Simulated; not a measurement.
## WC (Qusongite, P-6m2): in-plane stress against strain, fitted and tested on a withheld row

System: WC (Qusongite, P-6m2), 1 C and 1 W in the cell. From the study “WC (Qusongite, P-6m2): modes against biaxial strain in the (0001) plane, that of a and b”.

Method: DFT LDA, scalar-relativistic, plane waves, PAW; PAW set soft_1. Settings shared by all rows: cutoff 420 eV. Spin-orbit coupling is left out, which can matter for the heavy elements here. The PAW files were made for PBE; the program adapts parts of them to the functional of the run, but their partial waves stay those of PBE, an approximation that was not tested in this session. Only the zone centre was solved, so an instability at another wavevector cannot show here.

Stress is positive in compression; energies are extrapolated to zero smearing, and E0 is that at rest; the edges not held and the atoms are relaxed in each cell; all runs use 18×18×16 k points and Methfessel-Paxton smearing of 0.2 eV.

Computed values, one withheld:

```
strain (%)  in-plane stress (GPa)
        -4                  44.61
        -3                  32.12
        -2                  20.49
        -1                   9.80
         0                   0.00
         1                  -8.92
         2                      ?
         3                 -24.51
         4                 -31.38
```

Choose a law, fit it, and give the withheld in-plane stress (strain = 2 %).

**Law.** Hooke's law makes the stress proportional to the strain at first, and higher-order elasticity bends the line, so a cubic is fitted; stress is positive in compression. In symbols, σ = c0 + c1 x + c2 x² + c3 x³, x in %, with in-plane stress in GPa.

**Fit.** Least squares on 8 rows gives c0 = 0.036232, c1 = -9.3605, c2 = 0.41304 and c3 = -0.0086503.

```
strain (%)  computed      fit  computed − fit
        -4     44.61   44.640          -0.030
        -3     32.12   32.069           0.051
        -2     20.49   20.479           0.011
        -1      9.80    9.818          -0.018
         0      0.00    0.036          -0.036
         1     -8.92   -8.920           0.000
         3    -24.51  -24.561           0.051
         4    -31.38  -31.351          -0.029
```

The slope at zero strain gives a biaxial modulus of −100 c1 = 936 GPa in the (0001) plane, that of a and b.

**Prediction.** At strain = 2 % the law predicts -17.102 GPa. The computed value is -17.03 GPa, 0.072 above the prediction (0.4 % of it). The row lies between fitted rows, so this is an interpolation. The miss is 2.2 times the rms residual of the fit, 0.033.

Wall times in the study that this comes from, which may hold more runs than are used here (LDA, WC, 2 atoms, cutoff 420 eV), all on 4 threads of Arm Neoverse V2, shared host:

| run | k-mesh | runs | wall time |
| --- | --- | --- | --- |
| cell relaxation | 9×9×8 | 1 | 2.9 s |
| cell relaxation | 18×18×14 | 1 | 7.6 s |
| cell relaxation | 18×18×16 | 9 | 7.5 to 13 s each |
| DFPT phonons | 18×18×16 | 9 | 19 to 22 s each |

[Logs are printed without paths, hosts, clocks, repeated set-up lines and the standing remarks that a program may print on its own settings, such as how far it seeks lower states.]

[Hosts, paths, dates, database ids (printed as entryN), source tags and the programs' standing remarks are cut or masked in the printed files.]
